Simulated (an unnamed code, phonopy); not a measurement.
Computed results, one entry a study.

## InPd (Pm-3m): a volume series of phonon spectra

The structure is cubic, space group Pm-3m (No. 221). The conventional cell has a = 3.247 Å, b = 3.247 Å, c = 3.247 Å, α = 90.00°, β = 90.00°, γ = 90.00°. In has 8 Pd at 2.81 Å nearest. Pd has 8 In at 2.81 Å nearest. Farther neighbours are not listed.

```xyz
2
Lattice="3.2470 0.0000 0.0000 0.0000 3.2470 0.0000 0.0000 0.0000 3.2470" Properties=species:S:1:pos:R:3 pbc="T T T"
In    0.0000    0.0000    0.0000
Pd    1.6235    1.6235    1.6235
```

```yaml
method: DFT PBEsol, scalar-relativistic, plane waves, PAW
program: the unnamed code and phonopy 4.10.0
settings_of_one_run: cutoff 420 eV, 16×16×16 k-mesh, Methfessel-Paxton occupations, smearing width 0.2 eV, search for lower states off, 4×4×4 q-mesh, PAW set soft 2
cost: 14 runs, 53 min in all on 4 threads of Arm Neoverse V2, shared host (the runs of this entry)
notes: The fit leaves out the electrons’ free energy, which adds to C_P and to the expansion of a metal at high temperature.
volume_expansion_coefficient_at_300_k: 62.12 1e-6/K
isothermal_bulk_modulus_at_300_k: 119.8 GPa
c_p_at_300_k: 25.87 J/mol-atom/K
grueneisen_parameter_at_300_k: 3.2
mean_mode_grueneisen_parameter_at_300_k: 3.08
```

Near room temperature InPd expands by 62.1 × 10⁻⁶/K in volume by PBEsol, with C_P = 25.9 J/(mol K) per mole of atoms and B_T = 120 GPa. C_P at room temperature is 104 % of the classical 3R an atom.

[Logs are printed without paths, hosts, clocks, repeated set-up lines and the standing remarks that a program may print on its own settings, such as how far it seeks lower states.]

[Hosts, paths, dates, database ids (printed as entryN), source tags and the programs' standing remarks are cut or masked in the printed files.]

[A step with changed settings may run another functional than the one named; its input shows which.]
